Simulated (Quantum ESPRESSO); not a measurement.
# CaS (Oldhamite): functionals and potentials for phonons, part 3 of 4

Aim: how far do the phonons of CaS (Oldhamite) hang on the functional and the potentials?

Quantum ESPRESSO 7.5; DFT LDA, scalar-relativistic, plane waves, PseudoDojo norm-conserving pseudopotentials.

So far, mean static dielectric tensor (ions relaxed, fixed cell): step 6 (modes with the sum rule) 11.5.

The database entry behind the starting cell differs from later determinations by our own check (0.1 to 0.3 % short, probably kX units), so it need not match the best structure at ambient conditions.

## (9) Ground state, PBE, PseudoDojo NC

Level of this step: DFT PBE, scalar-relativistic, plane waves, PseudoDojo norm-conserving pseudopotentials (Quantum ESPRESSO).

The input, scf.in:

```
&CONTROL
  calculation = 'scf'
  prefix      = 'x'
  outdir      = './tmp'
  pseudo_dir  = './pseudo'
  tprnfor     = .true.
  tstress     = .true.
/
&SYSTEM
  ibrav       = 0
  nat         = 2
  ntyp        = 2
  ecutwfc     = 68.0
  occupations = 'fixed'
  nbnd        = 10
/
&ELECTRONS
  conv_thr         = 1.0d-12
  mixing_beta      = 0.7
  electron_maxstep = 100
/
ATOMIC_SPECIES
 Ca     40.0780  Ca.upf
 S      32.0600  S.upf
CELL_PARAMETERS angstrom
     0.000000000    2.854949837    2.854949837
     2.854949837    0.000000000    2.854949837
     2.854949837    2.854949837    0.000000000
ATOMIC_POSITIONS crystal
 Ca     0.000000000   0.000000000   0.000000000
 S      0.500000000   0.500000000   0.500000000
K_POINTS automatic
 8 8 8 0 0 0
```

Launch:

```sh
> OMP_NUM_THREADS=1 mpirun -n 4 pw.x -nk 4 -in scf.in > scf.out
```

Output:

```text
[banners, grids, parts of the stress and lines that vanish by symmetry left out]
[banner, memory and clock lines left out]
Program PWSCF v.7.5

[...]
kinetic-energy cutoff     =      68.0000  Ry
     charge density cutoff     =     272.0000  Ry
     scf convergence threshold =      1.0E-12
[...]
Exchange-correlation= PBE
                           (   1   4   3   4   0   0   0)
[...]
48 Sym. Ops., with inversion, found
[...]
number of k points=    29
[...]
End of self-consistent calculation
[...]
highest occupied, lowest unoccupied level (ev):     5.9580    8.3401
!    total energy              =     -99.75067137 Ry
[...]
convergence has been achieved in  12 iterations
[...]
atom    1 type  1   force =    -0.00000000   -0.00000000    0.00000000
     atom    2 type  2   force =    -0.00000000   -0.00000000    0.00000000
     Total force =     0.000000     Total SCF correction =     0.000000
[...]
total   stress  (Ry/bohr**3)                   (kbar)     P=       -0.12
[...]
XML data file, charge density, pseudopotentials, collected wavefunctions
```

It took 15 s on 4 MPI ranks of Intel Xeon at 2.70GHz, shared host; 58 s of CPU time.

Numbers from this step:

```
pressure : -0.01200 GPa
```

## (10) Zone-centre response, PBE, PseudoDojo NC

It starts from a fresh copy of the ground state of step 9.

The input, ph.in:

```
phonons
&INPUTPH
  prefix = 'x'
  outdir = './tmp'
  fildyn = 'g.dyn'
  tr2_ph = 1.0d-18
  epsil  = .true.
/
0.000000000000 0.000000000000 0.000000000000
```

Launch:

```sh
> OMP_NUM_THREADS=1 mpirun -n 4 ph.x -nk 4 -in ph.in > ph.out
```

Output:

```text
[banners, grids, parts of the stress and lines that vanish by symmetry left out]
[banner, memory and clock lines left out]
Program PHONON v.7.5

[...]
Exchange-correlation= PBE
                           (   1   4   3   4   0   0   0)
[...]
kinetic-energy cut-off    =      68.0000  Ry
     charge density cut-off    =     272.0000  Ry
     convergence threshold     =      1.0E-18
[...]
Exchange-correlation= PBE
                           (   1   4   3   4   0   0   0)
[...]
q = (   0.0000000   0.0000000   0.0000000 )
     49 Sym.Ops. (with q -> -q+G )
     G cutoff =  401.0826  (  23589 G-vectors)     FFT grid: ( 45, 45, 45)
     number of k points=    29
[...]
Mode symmetry, O_h (m-3m)  point group:
[...]
Dielectric constant
[...]
End of electric fields calculation
          Dielectric constant in cartesian axis
          (       5.001274980       0.000000000       0.000000000 )
[...]
Ey  (       -0.00000        2.36742       -0.00000 )
      Ez  (        0.00000        0.00000        2.36742 )
           atom    2  S     Mean Z*:       -2.36955
      Ex  (       -2.36955       -0.00000       -0.00000 )
      Ey  (       -0.00000       -2.36955        0.00000 )
      Ez  (       -0.00000        0.00000       -2.36955 )
          Effective charges Sum: Mean:       -0.00213
[...]
Effective charges (d Force / dE) in cartesian axis with asr applied:
           atom    1  Ca    Mean Z*:        2.36849
[...]
atom    2  S     Mean Z*:       -2.36849
[...]
q = (    0.000000000   0.000000000   0.000000000 )
[...]
freq (    1) =      -0.024729 [THz] =      -0.824876 [cm-1]
     freq (    2) =      -0.024729 [THz] =      -0.824876 [cm-1]
     freq (    3) =      -0.024729 [THz] =      -0.824876 [cm-1]
     freq (    4) =       6.444712 [THz] =     214.972445 [cm-1]
     freq (    5) =       6.444712 [THz] =     214.972445 [cm-1]
     freq (    6) =       6.444712 [THz] =     214.972445 [cm-1]
[...]
Mode symmetry, O_h (m-3m)  point group:
     freq (   1-   3) =         -0.8  [cm-1]   --> T_1u G_15  G_4- I
     freq (   4-   6) =        215.0  [cm-1]   --> T_1u G_15  G_4- I
```

Wall time 3.4 min (4 MPI ranks).

Numbers from this step:

* miss of the charge sum rule: 0.002130 e
* largest acoustic frequency at the zone centre before the sum rule: -0.82 cm⁻¹
* highest optical zone-centre mode (no LO-TO term): 215.0 cm⁻¹
* lowest optical zone-centre mode: 215.0 cm⁻¹
* mean high-frequency dielectric constant: 5.001
* largest Born charge in size (third of the trace): 2.370 e

Born charge (rows field, columns displacement), before the sum rule (e), principal values of the symmetric part by kind of site:

```
atom  atoms with these values    low  middle   high   mean
 Ca1                        1   2.37    2.37   2.37   2.37
  S2                        1  -2.37   -2.37  -2.37  -2.37
```

In full for Ca1:

```
2.37 0.00 0.00
0.00 2.37 0.00
0.00 0.00 2.37
```

The acoustic modes at Γ come out as far as 0.8 cm⁻¹ from zero, where they should vanish, a small numerical error; the Born charges miss their sum rule by 0.0021 e, which is good.

## (11) Modes with the sum rule, PBE, PseudoDojo NC

The input, dynmat.in:

```
&INPUT
  fildyn = 'g.dyn'
  asr    = 'simple'
  fileig = 'dynmat.eig'
  lperm  = .true.
/
```

Launch:

```sh
> dynmat.x -in dynmat.in > dynmat.out
```

Output:

```text
[banners, grids, parts of the stress and lines that vanish by symmetry left out]
[banner, memory and clock lines left out]
Program DYNMAT v.7.5

     Reading Dynamical Matrix from file g.dyn
     ...Force constants read
     ...epsilon and Z* read
     A direction for q was not specified:TO-LO splitting will be absent

     Polarizability (A^3 units)
     multiply by 0.428493 for Clausius-Mossotti correction
        14.818832    0.000000    0.000000
         0.000000   14.818832    0.000000
[...]
IR activities are in (D/A)^2/amu units

# mode   [cm-1]    [THz]      IR
    1     -0.00   -0.0000    0.0000
    2     -0.00   -0.0000    0.0000
    3      0.00    0.0000    0.0000
    4    214.97    6.4448    7.2662
    5    214.97    6.4448    7.2662
    6    214.97    6.4448    7.2662

Electronic dielectric permittivity tensor (relative, adimensional)
[...]
... with zone-center polar mode contributions
[...]
0.000000   12.206679    0.000000
        -0.000000    0.000000   12.206679
```

It took 0.72 s on 1 thread.

Read from the output:

* mean static dielectric constant: 12.21

Unit eigenvectors of the mass-weighted matrix after the sum rule; no LO-TO term. The modes at Γ (shares of kinetic energy by element, %):

```csv
mode,frequency (cm⁻¹),symmetry,Ca %,S %
1,0.0,acoustic,56,44
2,0.0,acoustic,56,44
3,0.0,acoustic,56,44
4,215.0,T1u,44,56
5,215.0,T1u,44,56
6,215.0,T1u,44,56
```

With PBE and PseudoDojo NC the highest optical mode lies at 215 cm⁻¹, -11.4 % from the first level, in a cell 8.2 % larger.

## (12) Check by a frozen phonon, PBE, PseudoDojo NC

The atoms are moved along one mode, by 0.015 Å at most in any Cartesian component, and the restoring forces give its frequency without the response code: a check of the response kernel of this functional.

The input, frozen.in:

```
&CONTROL
  calculation = 'scf'
  prefix      = 'x'
  outdir      = './tmp'
  pseudo_dir  = './pseudo'
  tprnfor     = .true.
/
&SYSTEM
  ibrav       = 0
  nat         = 2
  ntyp        = 2
  ecutwfc     = 68.0
  occupations = 'fixed'
  nbnd        = 10
/
&ELECTRONS
  conv_thr         = 1.0d-11
  mixing_beta      = 0.7
  electron_maxstep = 100
/
ATOMIC_SPECIES
 Ca     40.0780  Ca.upf
 S      32.0600  S.upf
CELL_PARAMETERS angstrom
     0.000000000    2.854949837    2.854949837
     2.854949837    0.000000000    2.854949837
     2.854949837    2.854949837    0.000000000
ATOMIC_POSITIONS crystal
 Ca     0.002101515  -0.002101515  -0.002101515
 S      0.497372984   0.502627016   0.502627016
K_POINTS automatic
 8 8 8 0 0 0
```

Launch:

```sh
> OMP_NUM_THREADS=1 mpirun -n 4 pw.x -nk 4 -in frozen.in > frozen.out
```

Output:

```text
[banners, grids, parts of the stress and lines that vanish by symmetry left out]
[banner, memory and clock lines left out]
Program PWSCF v.7.5

     Message from routine setup:
     using ibrav=0 with symmetry is DISCOURAGED, use correct ibrav instead

     G-vector sticks info

     bravais-lattice index     =            0
     lattice parameter (alat)  =       7.6298  a.u.
     unit-cell volume          =     314.0668 (a.u.)^3
     number of atoms/cell      =            2
     number of atomic types    =            2
     number of electrons       =        16.00
     number of Kohn-Sham states=           10
     kinetic-energy cutoff     =      68.0000  Ry
     charge density cutoff     =     272.0000  Ry
     scf convergence threshold =      1.0E-11
     mixing beta               =       0.7000
     number of iterations used =            8  plain     mixing
     Exchange-correlation= PBE
                           (   1   4   3   4   0   0   0)

     celldm(1)=   7.629786  celldm(2)=   0.000000  celldm(3)=   0.000000
     celldm(4)=   0.000000  celldm(5)=   0.000000  celldm(6)=   0.000000

     crystal axes: (cart. coord. in units of alat)
               a(1) = (   0.000000   0.707107   0.707107 )
               a(2) = (   0.707107   0.000000   0.707107 )
               a(3) = (   0.707107   0.707107   0.000000 )

     reciprocal axes: (cart. coord. in units 2 pi/alat)
               b(1) = ( -0.707107  0.707107  0.707107 )
               b(2) = (  0.707107 -0.707107  0.707107 )
               b(3) = (  0.707107  0.707107 -0.707107 )

     PseudoPot. # 1 for Ca read from file:
     ./pseudo/Ca.upf
     Pseudo is Norm-conserving + core correction, Zval = 10.0
     Using radial grid of 1766 points,  6 beta functions with:
                l(1) =   0
                l(2) =   0
                l(3) =   1
                l(4) =   1
                l(5) =   2
                l(6) =   2

     PseudoPot. # 2 for S  read from file:
     ./pseudo/S.upf
     Pseudo is Norm-conserving + core correction, Zval =  6.0
     Using radial grid of 1148 points,  6 beta functions with:
                l(1) =   0
                l(2) =   0
                l(3) =   1
                l(4) =   1
                l(5) =   2
                l(6) =   2

     atomic species   valence    mass     pseudopotential
     Ca               10.00    40.07800     Ca( 1.00)
     S                 6.00    32.06000     S ( 1.00)

      8 Sym. Ops. (no inversion) found

   Cartesian axes

     site n.     atom                  positions (alat units)
         1        Ca     tau(   1) = (  -0.0029720   0.0000000  -0.0000000  )
         2        S      tau(   2) = (   0.7108219   0.7071068   0.7071068  )

     number of k points=    59
                       cart. coord. in units 2pi/alat
        k(    1) = (   0.0000000   0.0000000   0.0000000), wk =   0.0039062
        k(    2) = (   0.0883883   0.0883883  -0.0883883), wk =   0.0312500
        k(    3) = (   0.1767767   0.1767767  -0.1767767), wk =   0.0312500
        [... further k-points left out ...]

     Dense  grid:    23589 G-vectors     FFT dimensions: (  45,  45,  45)

     Initial potential from superposition of free atoms

     starting charge      15.9950, renormalised to      16.0000
     Starting wfcs are    9 randomized atomic wfcs +    1 random wfcs

     per-process dynamical memory:    27.7 Mb

     Self-consistent Calculation

     iteration #  1     ecut=    68.00 Ry     beta= 0.70
     Davidson diagonalization with overlap
     ethr =  1.00E-02,  avg # of iterations =  8.1

     Threshold (ethr) on eigenvalues was too large:
     Diagonalizing with lowered threshold

     Davidson diagonalization with overlap
     ethr =  6.00E-04,  avg # of iterations =  3.7

     total energy              =     -99.72365784 Ry
     estimated scf accuracy    <       0.07743172 Ry

     iteration #  2     ecut=    68.00 Ry     beta= 0.70
     Davidson diagonalization with overlap
     ethr =  4.84E-04,  avg # of iterations =  5.1

     total energy              =     -99.74353139 Ry
     estimated scf accuracy    <       0.02890187 Ry

     iteration #  3     ecut=    68.00 Ry     beta= 0.70
     Davidson diagonalization with overlap
     ethr =  1.81E-04,  avg # of iterations =  2.4

     total energy              =     -99.75016001 Ry
     estimated scf accuracy    <       0.00043349 Ry

     iteration #  4     ecut=    68.00 Ry     beta= 0.70
     Davidson diagonalization with overlap
     c_bands:  1 eigenvalues not converged
     c_bands:  1 eigenvalues not converged
     c_bands:  1 eigenvalues not converged
     c_bands:  1 eigenvalues not converged
     c_bands:  1 eigenvalues not converged
     c_bands:  1 eigenvalues not converged
     ethr =  2.71E-06,  avg # of iterations = 14.5

     total energy              =     -99.75051350 Ry
     estimated scf accuracy    <       0.00025259 Ry

     iteration #  5     ecut=    68.00 Ry     beta= 0.70
     Davidson diagonalization with overlap
     ethr =  1.58E-06,  avg # of iterations =  4.8

     total energy              =     -99.75058550 Ry
     estimated scf accuracy    <       0.00001046 Ry

     iteration #  6     ecut=    68.00 Ry     beta= 0.70
     Davidson diagonalization with overlap
     ethr =  6.54E-08,  avg # of iterations =  4.1

     total energy              =     -99.75058994 Ry
     estimated scf accuracy    <       0.00000020 Ry

     iteration #  7     ecut=    68.00 Ry     beta= 0.70
     Davidson diagonalization with overlap
     ethr =  1.26E-09,  avg # of iterations =  4.7

     total energy              =     -99.75059015 Ry
     estimated scf accuracy    <       0.00000001 Ry

     iteration #  8     ecut=    68.00 Ry     beta= 0.70
     Davidson diagonalization with overlap
     ethr =  7.87E-11,  avg # of iterations =  4.2

     total energy              =     -99.75059016 Ry
     estimated scf accuracy    <       0.00000002 Ry

     iteration #  9     ecut=    68.00 Ry     beta= 0.70
     Davidson diagonalization with overlap
     ethr =  7.87E-11,  avg # of iterations =  2.5

     total energy              =     -99.75059016 Ry
     estimated scf accuracy    <          3.0E-11 Ry

     iteration # 10     ecut=    68.00 Ry     beta= 0.70
     Davidson diagonalization with overlap
     ethr =  1.86E-13,  avg # of iterations =  6.9

     total energy              =     -99.75059016 Ry
     estimated scf accuracy    <          9.8E-11 Ry

     iteration # 11     ecut=    68.00 Ry     beta= 0.70
     Davidson diagonalization with overlap
     ethr =  1.86E-13,  avg # of iterations =  3.4

     End of self-consistent calculation

          k = 0.0000 0.0000 0.0000 (  2975 PWs)   bands (ev):

   -33.3002 -14.2705 -14.2703 -14.2703  -5.3361   5.9561   5.9567   5.9567
    10.0616  10.1247

          k = 0.0884 0.0884-0.0884 (  2963 PWs)   bands (ev):

   -33.2986 -14.2944 -14.2723 -14.2722  -5.2312   5.3034   5.7372   5.7376
    10.1095  10.3477

     [... levels at further k-points left out ...]

     highest occupied, lowest unoccupied level (ev):     5.9567    8.3403

!    total energy              =     -99.75059016 Ry
     estimated scf accuracy    <          2.8E-13 Ry

     The total energy is the sum of the following terms:
     one-electron contribution =     -27.71723784 Ry
     hartree contribution      =      18.96670450 Ry
     xc contribution           =     -21.09491713 Ry
     ewald contribution        =     -69.90513969 Ry

     convergence has been achieved in  11 iterations

     Forces acting on atoms (cartesian axes, Ry/au):

     atom    1 type  1   force =     0.00318762    0.00000000   -0.00000000
     atom    2 type  2   force =    -0.00318762   -0.00000000    0.00000000

     Total force =     0.004508     Total SCF correction =     0.000000

     XML data file, charge density, pseudopotentials, collected wavefunctions
```

Run time: 26 s. Hardware: 4 MPI ranks.

Numbers from this step:

- gap on the k-mesh: 2.384 eV
- frequency from the forces: 215.3 cm⁻¹
- frequency from linear response: 215 cm⁻¹

The forces give 215.3 cm⁻¹ against 215.0 cm⁻¹ from linear response after the sum rule.

## (13) The LO-TO splitting (0 0 1)

The input, dynmat.in:

```
&INPUT
  fildyn = 'g.dyn'
  asr    = 'simple'
  fileig = 'dynmat.eig'
  q(1)   = 0.0
  q(2)   = 0.0
  q(3)   = 1.0
/
```

Launch:

```sh
> dynmat.x -in dynmat.in > dynmat.out
```

Output:

```text
[banner, memory and clock lines left out]
Program DYNMAT v.7.5

     Reading Dynamical Matrix from file g.dyn
     ...Force constants read
     ...epsilon and Z* read

     Polarizability (A^3 units)
     multiply by 0.428493 for Clausius-Mossotti correction
        14.818832    0.000000    0.000000
         0.000000   14.818832    0.000000
         0.000000    0.000000   14.818832

     IR activities are in (D/A)^2/amu units

# mode   [cm-1]    [THz]      IR
    1     -0.00   -0.0000    0.0000
    2     -0.00   -0.0000    0.0000
    3      0.00    0.0000    0.0000
    4    214.97    6.4448    7.2662
    5    214.97    6.4448    7.2662
    6    335.85   10.0685    7.2662
```

The job ended after 0.73 s (1 thread).

Numbers from this step:

```
highest mode moved by the LO-TO term : 335.9 cm⁻¹
```

Zone-centre frequencies as printed; negative means imaginary. Modes:

| mode | frequency (cm⁻¹) |
| --- | --- |
| 1 | 0 |
| 2 | 0 |
| 3 | 0 |
| 4 | 215 |
| 5 | 215 |
| 6 | 335.9 |

The field moves one mode, from 215 to 336 cm⁻¹; the others stay.

## (14) Relaxing the cell and atoms, PBEsol, PseudoDojo NC

The potential files change with the level, under the same file names as before.

This step: DFT PBEsol, scalar-relativistic, plane waves, PseudoDojo norm-conserving pseudopotentials (Quantum ESPRESSO 7.5).

The input, relax.in:

```
&CONTROL
  calculation   = 'vc-relax'
  prefix        = 'x'
  outdir        = './tmp'
  pseudo_dir    = './pseudo'
  tprnfor       = .true.
  tstress       = .true.
  forc_conv_thr = 2.0d-05
  etot_conv_thr = 1.0d-07
  nstep         = 40
/
&SYSTEM
  ibrav       = 0
  nat         = 2
  ntyp        = 2
  ecutwfc     = 82
  occupations = 'fixed'
  nbnd        = 10
/
&ELECTRONS
  conv_thr         = 1.0d-11
  mixing_beta      = 0.7
  electron_maxstep = 100
/
&IONS
/
&CELL
  press_conv_thr = 0.2
/
ATOMIC_SPECIES
 Ca     40.0780  Ca.upf
 S      32.0600  S.upf
CELL_PARAMETERS angstrom
     0.000000000    2.781100291    2.781100291
     2.781100291    0.000000000    2.781100291
     2.781100291    2.781100291    0.000000000
ATOMIC_POSITIONS crystal
 Ca     0.000000000   0.000000000   0.000000000
 S      0.500000000   0.500000000   0.500000000
K_POINTS automatic
 8 8 8 0 0 0
```

Launch:

```sh
> OMP_NUM_THREADS=1 mpirun -n 4 pw.x -nk 4 -in relax.in > relax.out
```

Output:

```text
[banners, grids, parts of the stress and lines that vanish by symmetry left out]
[banner, memory and clock lines left out]
Program PWSCF v.7.5

[...]
kinetic-energy cutoff     =      82.0000  Ry
     charge density cutoff     =     328.0000  Ry
     scf convergence threshold =      1.0E-11
[...]
energy convergence thresh.=      1.0E-07
     force convergence thresh. =      2.0E-05
     press convergence thresh. =      2.0E-01
     Exchange-correlation= PBESOL
                           (   1   4  10   8   0   0   0)
[...]
48 Sym. Ops., with inversion, found
[...]
number of k points=    29
[...]
End of self-consistent calculation
[...]
highest occupied, lowest unoccupied level (ev):     6.7232    8.7814
!    total energy              =     -99.64368349 Ry
[...]
convergence has been achieved in  10 iterations
[...]
Exchange-correlation= PBESOL
                           (   1   4  10   8   0   0   0)
[...]
48 Sym. Ops., with inversion, found
[...]
number of k points=    29
[...]
c_bands:  2 eigenvalues not converged
     c_bands:  1 eigenvalues not converged
     c_bands:  2 eigenvalues not converged
     c_bands:  1 eigenvalues not converged
     c_bands:  2 eigenvalues not converged
     c_bands:  2 eigenvalues not converged
[...]
End of self-consistent calculation
[...]
highest occupied, lowest unoccupied level (ev):     6.3138    8.4727
!    total energy              =     -99.64457685 Ry
[...]
convergence has been achieved in  13 iterations
[...]
atom    1 type  1   force =     0.00000000   -0.00000000   -0.00000000
     atom    2 type  2   force =    -0.00000000    0.00000000    0.00000000
     Total force =     0.000000     Total SCF correction =     0.000000
[...]
total   stress  (Ry/bohr**3)                   (kbar)     P=       -0.00
[...]
XML data file, charge density, pseudopotentials, collected wavefunctions
```

The job ended after 60 s (4 MPI ranks; 4 min of CPU time).

Relaxation path:

| step | energy less that of the first step (eV) | largest force (eV/Å) | pressure (GPa) | volume (Å³) |
| --- | --- | --- | --- | --- |
| 1 | 0.0000 | 0.0000 | 2.47 | 43.02 |
| 2 | -0.0069 | 0.0000 | 1.59 | 43.56 |
| 3 | -0.0111 | 0.0000 | 0.68 | 44.17 |
| 4 | -0.0121 | 0.0000 | 0.03 | 44.63 |
| 5 | -0.0121 | 0.0000 | 0.00 | 44.65 |
| 6 | -0.0121 | 0.0000 | 0.00 | 44.65 |
| 7 | -0.0122 | 0.0000 | 0.00 | 44.65 |

```csv
"conventional cell, symmetrised",before,after,change
a (Å),5.562,5.631,+1.2 %
b (Å),5.562,5.631,+1.2 %
c (Å),5.562,5.631,+1.2 %
volume (Å³/atom),21.51,22.32,+3.8 %
```

The relaxed structure:

```xyz
2
Lattice="0.0000 2.8157 2.8157 2.8157 0.0000 2.8157 2.8157 2.8157 0.0000" Properties=species:S:1:pos:R:3 pbc="T T T"
Ca    0.0000    0.0000    0.0000
S     2.8157    2.8157    2.8157
```

Read from the output:

| Property | Result |
| --- | --- |
| volume per atom | 22.32 Å³ |
| pressure | 0 GPa |
| gap on the k-mesh | 2.159 eV |

The volume changes by +3.8 % from the cell with which this run began.

[end of part 3 of 4]

[Host names and launcher messages were left out of these logs when they were recorded.]

[Logs are printed without paths, hosts, clocks, repeated set-up lines and the standing remarks that a program may print on its own settings, such as how far it seeks lower states.]

[Hosts, paths, dates, database ids (printed as entryN), source tags and the programs' standing remarks are cut or masked in the printed files.]
